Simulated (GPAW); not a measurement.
Two runs on RbBr (Pm-3m).

```cif
data_structure
_symmetry_space_group_name_H-M 'P 1'
_symmetry_Int_Tables_number 1
_cell_length_a 4.1261
_cell_length_b 4.1261
_cell_length_c 4.1261
_cell_angle_alpha 90.000
_cell_angle_beta 90.000
_cell_angle_gamma 90.000
_cell_volume 70.24
loop_
_atom_site_label
_atom_site_type_symbol
_atom_site_fract_x
_atom_site_fract_y
_atom_site_fract_z
_atom_site_occupancy
Rb1 Rb 0.00000 0.00000 0.00000 1
Br2 Br 0.50000 0.50000 0.50000 1
```

The cell and positions are those that the Materials Project relaxed with its own functionals (PBE, PBE+U or r2SCAN), kept fixed. This is not the form that RbBr usually takes at ambient conditions.

The first (GPAW, G0W0 on LDA, PAW, 4×4×4 mesh, 159 bands, screening to 100 eV, Godby-Needs plasmon pole) moved the gap on the mesh from 3.68 eV to 6.14 eV.

Question: What gap does the second give (GPAW, G0W0 with rALDA vertex on LDA, PAW, 4×4×4 mesh, 74 bands, screening to 60 eV, Godby-Needs plasmon pole)?

6.16 eV, that is +0.02 eV from the first. 

These stock PAW sets were not made for GW; the filled d or f shell of Br lies in the frozen core, which bears on start and correction.

In the G0W0 with rALDA vertex run levels were corrected at 2 k points alone, so a gap called «on the mesh» is the least over those, and an edge elsewhere would be missed.

Wall times in the study that this comes from, which may hold more runs than are used here (GPAW, LDA, RbBr, 2 atoms, k-mesh 4×4×4, cutoff 450 eV), all on 4 MPI ranks of Arm Neoverse V2, shared host:

| run | bands | screening cutoff | frequencies | wall time |
| --- | --- | --- | --- | --- |
| states at fixed density | 169 | – | – | 13 s |
| GW | 159 | 100 eV | plasmon pole | 3.2 min |
| GW | 74 | 60 eV | plasmon pole | 32 s |

Each time is that of one step. Some steps read the files of earlier runs, which need not all be listed here.

[Paths, hosts, dates, memory and timing lines, banners, echoed tables and standing remarks are left out of the program output.]

[Logs are printed without paths, hosts, clocks, repeated set-up lines and the standing remarks that a program may print on its own settings, such as how far it seeks lower states.]

[Runs of the session that timed out or met a known fault of the program may be left out.]

[Hosts, paths, dates, database ids (printed as entryN), source tags and the programs' standing remarks are cut or masked in the printed files.]
